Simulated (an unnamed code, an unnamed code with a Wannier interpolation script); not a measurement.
# G0W0 band structure of P2Ru (Pnnm), part 2 of 2

Aim: the G0W0 bands of P2Ru (Pnnm) along the symmetry lines, with the gap off the mesh.

unnamed code; LDA, Wannier functions and G0W0, plane waves, PAW. Known limits of the many-body steps: not at the basis limit; no spin polarisation; d states lean on the start; no spin-orbit coupling; coarse k mesh.

So far. Step 2 (LDA bands): The gap is indirect, with the least direct gap 0.73 eV higher. Step 3 (Wannier functions (P:3p Ru:4d) on 8×8×12): Near the gap the model misses directly solved bands by 0.8 meV r.m.s. and by 6 meV at most in the window tested. This tests the starting bands, not the corrections carried with them.

## Step 4: G0W0 at every point of the mesh: 4×4×6 mesh, 361 empty bands, screening to 150 eV

G0W0 replaces the xc potential by the self-energy, built once from these orbitals. Only a window of levels is corrected, while the sums run over the empty bands that the input names.

This step: G0W0 on LDA, plane waves, PAW.

input.yaml reads:

```yaml
crystal:
  lattice:
    - [5.1169, 0.0, 0.0]
    - [0.0, 5.8915, 0.0]
    - [0.0, 0.0, 2.8709]
  atoms:
    - { symbol: P, position: [0.1617, 0.3727, 0.0] }
    - { symbol: P, position: [0.8383, 0.6273, 0.0] }
    - { symbol: P, position: [0.6617, 0.1273, 0.5] }
    - { symbol: P, position: [0.3383, 0.8727, 0.5] }
    - { symbol: Ru, position: [0.0, 0.0, 0.0] }
    - { symbol: Ru, position: [0.5, 0.5, 0.5] }
kpoints:
  mp_grid: { grid: [4, 4, 6] }
hamiltonian:
  xc: lda
scf:
  occupations: { method: fixed }
gw:
  n_empty_bands: 361
  ecut_chi: 150.0
  qp_bands: [v14, c6]
  screening: { model: contour_deformation }
```

On the command line:

```bash
$ dft run input.yaml --threads 12 --pin off --max-ram 22118MiB --backend cpu --events-out ev --progress --plain --runs-dir out
```

Numbers of over 12 decimals in the logs are rounded to 6 here.

Log:

```text
[...]
Crystal: 6 atoms, lattice volume = 86.547 Å³
Basis set: ecut = 420 eV, 1671 PW (Γ)
Bands: 32, of which v1, the nominal top of the filled ones, is band 26 counted from 1 (25 counted from 0)
Symmetry: 8 space group operations
[...]
k-points: 36 of 96
[...]
SCF iter   1: F=—  HF=-14424.696253 eV  |F-HF|=—  |Δ(HF+E_count)|=         —  Δρ=5.80e-3  dr2=1.89e-2  ethr=1.77e-3  ⟨swp⟩=4.9  Hψ=4321  notcnv=0  defer=141
[...]
SCF iter   7: F=-14424.691658 eV  HF=-14424.691658 eV  |F-HF|=5.66e-10  |Δ(HF+E_count)|=   1.34e-9  Δρ=2.00e-6  dr2=3.42e-9  ethr=1.92e-10  ⟨swp⟩=8.6  Hψ=4109  notcnv=0
SCF 1 converged in 7 iterations: F = -14424.691658 eV  dr2 = 3.42e-9
[...]
G₀W₀ screening: q 1/36
[... further progress lines ...]
SCF converged after 7 iterations
Free energy (F): -14424.691658 eV
[...]
Internal energy: -14424.691658 eV  (E = F + TS)
E sigma→0 (E₀):  -14424.691658 eV
Fermi energy:    13.669497 eV
[...]
--- Band table (eV; the first three rows and the last of 36) ---
  k-point 0: bands = [... 22 lower, 12.4487, 12.8291, 13.1273, 13.3916, 15.2309, 16.7411, 17.1170, 17.6175, ... 2 higher]
  k-point 1: bands = [... 22 lower, 12.3754, 12.4283, 12.5145, 12.9822, 14.2111, 15.0857, 16.9844, 17.4535, ... 2 higher]
  k-point 2: bands = [... 22 lower, 12.1951, 12.5675, 12.7188, 12.7665, 14.3245, 14.4229, 16.4982, 16.5217, ... 2 higher]
  k-point 35: bands = [... 22 lower, 12.1277, 12.1277, 13.3777, 13.3777, 15.2079, 15.2079, 16.3651, 16.3651, ... 2 higher]
--- G₀W₀: contour deformation, 8 samples at zero and on the imaginary axis and 2 off it, 96 q-points, 361 empty bands' worth ---
  eigenvalues of the whole cell's RPA ε∞ on this k-mesh (on a slab, of 1 + 4πα/V) = 17.2314, 21.3185, 22.1659; static W/v taken at q = 0 is 0.050536
  bands read: the sum over 387 bands ends inside a degenerate multiplet in 23 slots, whose members it reads at an even weight; the widest, k=3: bands 387 to 388 (counted from 1) at 1/2 each
    ik  band        ε_KS         Σx   Σc(E_QP)       V_xc       Z   E_QP_lin       E_QP  E_QP is
     0    13      7.0418   -20.0222     4.4809   -15.4941  0.7166     6.9947     6.9946  root
     0    14      8.1443   -19.5989     3.9722   -15.5570  0.7163     8.0746     8.0746  root
     0    15      8.6637   -22.0946     3.5420   -18.6783  0.6997     8.7891     8.7894  root
     0    16      9.5357   -20.5610     3.3294   -17.1702  0.7232     9.4744     9.4744  root
     0    17      9.9298   -17.2380     2.6364   -14.3593  0.7506     9.6869     9.6874  root
     0    18     10.7299   -16.4359     2.1469   -14.0544  0.7584    10.4951    10.4954  root
     0    19     10.7316   -22.8409     2.5589   -20.5178  0.7102    10.9671    10.9675  root
     0    20     11.3362   -23.0045     2.3772   -20.8352  0.7163    11.5434    11.5441  root
     0    21     11.5758   -24.4939     2.4636   -22.3480  0.7180    11.8910    11.8936  root
     0    22     11.6472   -24.6128     2.5094   -22.4171  0.7181    11.9586    11.9609  root
     0    23     12.4487   -25.4159     3.2935   -22.3484  0.7159    12.6734    12.6747  root
     0    24     12.8291   -24.4241     2.1459   -22.5600  0.7331    13.1093    13.1109  root
     0    25     13.1273   -26.8742     3.3620   -23.8119  0.7184    13.4250    13.4269  root
     0    26     13.3916   -27.4789     3.3647   -24.4311  0.7210    13.7066    13.7085  root
[...]
35    28     15.2079   -19.0035    -4.2744   -23.9037  0.7263    15.8437    15.8337  root
    35    29     16.3651   -12.5292    -4.5077   -17.4500  0.7625    16.7804    16.7783  root
    35    30     16.3651   -12.5292    -4.5077   -17.4500  0.7625    16.7804    16.7783  root
    35    31     18.4566   -13.2205    -5.2730   -18.9317  0.7470    18.8966    18.8948  root
    35    32     18.4566   -13.2205    -5.2730   -18.9317  0.7470    18.8966    18.8948  root
```

Run time: 23 min. Hardware: 12 threads of Arm Neoverse N1, shared host; peak memory 3.2 GiB.

This step gave:

```
bands summed                                 : 387
RPA ε∞ on this mesh (eigenvalues)            : 17.23, 21.32, 22.17
plane waves in the screening matrix          : 369
q-points in the mesh                         : 96
G0W0 gap on the mesh                         : 0.8804 eV
k of the valence top                         : 0, 0, 0
k of the conduction bottom                   : 0, 0, 0.1667
starting gap on the mesh                     : 0.5416 eV
Z at the valence top                         : 0.7210
Z at the conduction bottom                   : 0.7531
least direct G0W0 gap on the computed points : 1.351 eV
```

The gap on the mesh goes from 0.54 eV to 0.88 eV, a correction of +0.34 eV, though a band edge has moved to another state. The start differs from the 0.45 eV found before because this mesh misses an edge.

## Step 5: Interpolating the corrections

A script adds the corrections, carried to the Wannier functions and back, to the LDA levels, along the path and on a 9×9×18 mesh.

| Property | Result |
| --- | --- |
| G0W0 gap over the zone | 0.8423 eV |
| valence top at | Γ |
| starting gap over the zone | 0.4409 eV |
| least direct G0W0 gap | 1.228 eV |
| G0W0 gap on the mesh | 0.8804 eV |
| valence width, start | 6.815 eV |
| valence width, G0W0 | 6.891 eV |
| gap by a rigid shift | 0.7797 eV |

Levels solved directly plus the interpolated quasiparticle correction. Limits: finite bands, cutoff and mesh; no spin polarisation; d states lean on the start; no spin-orbit coupling. Quasiparticle bands along the path, in eV, zero at the valence-band top of each set:

```
    point  band 23  band 24  band 25  band 26  band 27
        Γ    -1.03    -0.60    -0.28     0.00     1.70
  halfway    -1.04    -0.77    -0.36    -0.10     2.49
        X    -1.14    -1.14    -0.29    -0.29     4.18
  halfway    -1.21    -1.21    -0.21    -0.21     3.66
        S    -0.75    -0.75    -0.13    -0.13     3.18
  halfway    -1.00    -1.00    -0.25    -0.25     3.41
        Y    -0.64    -0.64    -0.41    -0.41     3.01
  halfway    -1.10    -0.65    -0.36    -0.22     2.20
        Γ    -1.03    -0.60    -0.28     0.00     1.70
  halfway    -1.16    -1.12    -0.96    -0.82     0.91
        Z    -1.11    -1.11    -0.86    -0.86     1.70
  halfway    -1.70    -1.70    -1.06    -1.06     2.25
        U    -1.89    -1.89    -1.04    -1.04     2.63
  halfway    -1.42    -1.42    -0.77    -0.77     2.42
        R    -1.38    -1.38    -0.45    -0.45     2.13
  halfway    -1.44    -1.44    -0.70    -0.70     2.00
        T    -1.79    -1.79    -0.24    -0.24     1.92
  halfway    -1.35    -1.35    -1.06    -1.06     1.82
        Z    -1.11    -1.11    -0.86    -0.86     1.70
jump to X    -1.14    -1.14    -0.29    -0.29     4.18
  halfway    -1.43    -1.43    -1.17    -1.17     2.24
        U    -1.89    -1.89    -1.04    -1.04     2.63
jump to Y    -0.64    -0.64    -0.41    -0.41     3.01
  halfway    -1.40    -1.40    -0.26    -0.26     1.50
        T    -1.79    -1.79    -0.24    -0.24     1.92
jump to S    -0.75    -0.75    -0.13    -0.13     3.18
```

The same for LDA:

```
point  band 23  band 24  band 25  band 26  band 27
    Γ    -1.22    -0.84    -0.54    -0.28     1.56
    X    -1.05    -1.05    -0.53    -0.53     3.81
    S    -0.50    -0.50    -0.41    -0.41     2.62
    Y    -0.63    -0.63    -0.62    -0.62     2.76
    Γ    -1.22    -0.84    -0.54    -0.28     1.56
    Z    -1.09    -1.09    -0.91    -0.91     1.15
    U    -2.08    -2.08    -1.25    -1.25     2.04
    R    -1.54    -1.54    -0.29    -0.29     1.54
    T    -1.96    -1.96     0.00     0.00     1.33
    Z    -1.09    -1.09    -0.91    -0.91     1.15
    X    -1.05    -1.05    -0.53    -0.53     3.81
    U    -2.08    -2.08    -1.25    -1.25     2.04
    Y    -0.63    -0.63    -0.62    -0.62     2.76
    T    -1.96    -1.96     0.00     0.00     1.33
```

Corrections by starting level (eV, on the run's own energy scale, so only their differences matter):

```
start  correction
-6.82       −0.04
-5.58       −0.01
-4.95       +0.05
-4.07       −0.03
-3.51       −0.17
-2.90       −0.05
-2.26       +0.02
-1.82       +0.11
-1.59       +0.21
-1.05       −0.06
-0.54       +0.30
-0.37       −0.03
 0.54       +0.38
 1.15       +0.59
 2.60       +0.57
 3.11       +0.45
 3.86       +0.34
 4.82       +0.36
```

## Step 6: LDA+SOC bands, for comparison

Spin-orbit coupling can split or shift the edges; a non-collinear run measures by how much.

This step: DFT, LDA with spin-orbit coupling, plane waves, PAW.

input.yaml, the sections that differ from step 4:

```yaml
kpoints:
  mp_grid: { grid: [4, 4, 6] }
  band_path:
    path:
      - [[0.0, 0.0, 0.0], [0.5, 0.0, 0.0], [0.5, 0.5, 0.0], [0.0, 0.5, 0.0], [0.0, 0.0, 0.0], [0.0, 0.0, 0.5], [0.5, 0.0, 0.5], [0.5, 0.5, 0.5], [0.0, 0.5, 0.5], [0.0, 0.0, 0.5]]
      - [[0.5, 0.0, 0.0], [0.5, 0.0, 0.5]]
      - [[0.0, 0.5, 0.0], [0.0, 0.5, 0.5]]
      - [[0.5, 0.5, 0.0], [0.5, 0.5, 0.5]]
    npoints: 10
scf:
  occupations: { method: fermi_dirac, width: 0.02 }
  n_extra_bands: 12
magnetization:
  noncollinear: true
  spin_orbit: true
output:
  eigenvalues: true
# crystal, hamiltonian: as in step 4
# gw: removed
```

Log:

```text
[...]
non-collinear run that drives no moment, with spin-orbit: no starting moment large enough to seed its density (crystal.atoms[].spin), no starting occupations that ask for one, no magnetisation constraint and no magnetic field, so the semilocal B_xc is pinned to zero
Crystal: 6 atoms, lattice volume = 86.547 Å³
Basis set: ecut = 420 eV, 1671 PW (Γ)
Bands: 64, of which v1, the nominal top of the filled ones, is band 52 counted from 1 (51 counted from 0)
Symmetry: 8 space group operations + 8 with time reversal
[...]
k-points: 36 of 96
Projection manifold: j_resolved (fully-relativistic pseudo-atomic orbitals)
[...]
SCF iter   1: F=—  HF=-14429.496296 eV  |F-HF|=—  |Δ(HF+E_count)|=         —  Δρ=9.80e-2  dr2=8.04e0  dr2_m=0.00e0 (ungated)  ethr=3.10e-3  |M|=0.00e0 ∫|m|=0.00e0 μB  |m|>n=0.0e0 m-floor=0.0e0 τ_xc=0.0e0  β_m=0.30  ⟨swp⟩=6.5  Hψ=5317  notcnv=0  defer=4
[...]
spin=Noncollinear: Resta preconditioning applied to the charge; magnetization (m_x, m_y, m_z) channels mix plain (no charge-response kernel on spin).
SCF iter   2: F=—  HF=-14428.138230 eV  |F-HF|=—  |Δ(HF+E_count)|=    1.36e0  Δρ=5.03e-2  dr2=1.27e0  dr2_m=0.00e0 (ungated)  ethr=3.10e-3  |M|=0.00e0 ∫|m|=0.00e0 μB  |m|>n=0.0e0 m-floor=0.0e0 τ_xc=0.0e0  β_m=0.39  ⟨swp⟩=3.2  Hψ=2235  notcnv=0  defer=228
[...]
SCF iter   8: F=-14427.739851 eV  HF=-14427.739851 eV  |F-HF|=5.28e-10  |Δ(HF+E_count)|=  4.66e-10  Δρ=1.84e-6  dr2=2.98e-9  dr2_m=0.00e0 (ungated)  ethr=1.92e-10  |M|=0.00e0 ∫|m|=0.00e0 μB  |m|>n=0.0e0 m-floor=0.0e0 τ_xc=0.0e0  ⟨swp⟩=9.5  Hψ=3804  notcnv=0
SCF 1 converged in 8 iterations: F = -14427.739851 eV  dr2 = 2.98e-9
[...]
SCF converged after 8 iterations
Magnetization: |M| = 0.0000 μB,  M = (+0.0000, +0.0000, +0.0000) μB
Absolute magnetization: 0.0000 μB (∫|m|)
  site 0: m = (+0.0000, +0.0000, +0.0000) μB, |m| = 0.0000 μB  (R = 0.92 Å)
  site 1: m = (+0.0000, +0.0000, +0.0000) μB, |m| = 0.0000 μB  (R = 0.92 Å)
  site 2: m = (+0.0000, +0.0000, +0.0000) μB, |m| = 0.0000 μB  (R = 0.92 Å)
  site 3: m = (+0.0000, +0.0000, +0.0000) μB, |m| = 0.0000 μB  (R = 0.92 Å)
  site 4: m = (+0.0000, +0.0000, +0.0000) μB, |m| = 0.0000 μB  (R = 0.97 Å)
  site 5: m = (+0.0000, +0.0000, +0.0000) μB, |m| = 0.0000 μB  (R = 0.97 Å)
Free energy (F): -14427.739851 eV
[...]
Internal energy: -14427.739851 eV  (E = F + TS)
E sigma→0 (E₀):  -14427.739851 eV
Entropy (-TS):   -0.000000 eV (-0.000 meV/atom)
Fermi energy:    13.946966 eV
[...]
--- Band table (eV; the first three rows and the last of 36) ---
  k-point 0: bands = [... 48 lower, 13.1356, 13.1356, 13.4093, 13.4093, 15.2314, 15.2314, 16.7410, 16.7410, ... 8 higher]
  k-point 1: bands = [... 48 lower, 12.5177, 12.5177, 13.0032, 13.0032, 14.2177, 14.2177, 15.0871, 15.0871, ... 8 higher]
  k-point 2: bands = [... 48 lower, 12.7023, 12.7023, 12.7857, 12.7857, 14.3264, 14.3264, 14.4280, 14.4280, ... 8 higher]
  k-point 35: bands = [... 48 lower, 13.3768, 13.3768, 13.3768, 13.3768, 15.2115, 15.2115, 15.2115, 15.2115, ... 8 higher]
```

The job ended after 25 s (12 threads; peak memory 1.5 GiB; 4.8 min of CPU time).

This step gave:

```
filled bands         : 52
gap                  : 0.4455 eV
valence top at       : T
conduction bottom at : k = (0.000, 0.000, 0.250)
least direct gap     : 1.169 eV
```

The gap stands −0.01 eV against LDA.

## Step 7: Results

```json
{
  "LDA gap": "0.44 eV",
  "G0W0 gap over the zone": "0.84 eV, indirect",
  "least direct G0W0 gap, in the model": "1.23 eV",
  "with the spin-orbit change": "0.83 eV",
  "GW settings": "4×4×6 mesh, 361 empty bands, screening to 150 eV",
  "known limits": "not at the basis limit; no spin polarisation; d states lean on the start; no spin-orbit coupling; coarse k mesh"
}
```

The Wannier model follows the LDA bands to under 1 meV r.m.s. near the gap. The G0W0 gap over the zone is 0.84 eV, indirect, from Γ to k = (0.000, 0.000, 0.200); on the mesh alone it is 0.88 eV, and a rigid shift of the LDA bands would give 0.78 eV. The valence width in the model goes from 6.81 eV to 6.89 eV. LDA+SOC gives a gap of 0.45 eV on the same path, a spin-orbit change of −0.01 eV that would bring the G0W0 gap to 0.83 eV. Bands and cutoff are finite, so the gap is not at the basis limit. The miss can reach some tenths of an eV and take either sign; the mesh is an error of its own. Above the frozen window of the model the interpolated levels need not meet the computed ones, even at points of the mesh. The 4×4×6 mesh is coarse for this cell (its supercell is 17 Å along the shortest edge). The RPA ε∞ on it, from the LDA start, is 17.23, 21.32 and 22.17; such meshes misread the long-range screening, most where the gap is narrow. The runs have no spin polarisation. For a closed low-spin shell that is the natural state; where a d or f shell is open it is a constraint, and the gap is then not the crystal's own. With d states at the gap, one-shot GW leans hard on its start.

[Paths, hosts, dates, memory and timing lines, banners, echoed tables and standing remarks are left out of the program output.]

[Logs are printed without paths, hosts, clocks, repeated set-up lines and the standing remarks that a program may print on its own settings, such as how far it seeks lower states.]

[Runs of the session that timed out or met a known fault of the program may be left out.]

[Hosts, paths, dates, database ids (printed as entryN), source tags and the programs' standing remarks are cut or masked in the printed files.]
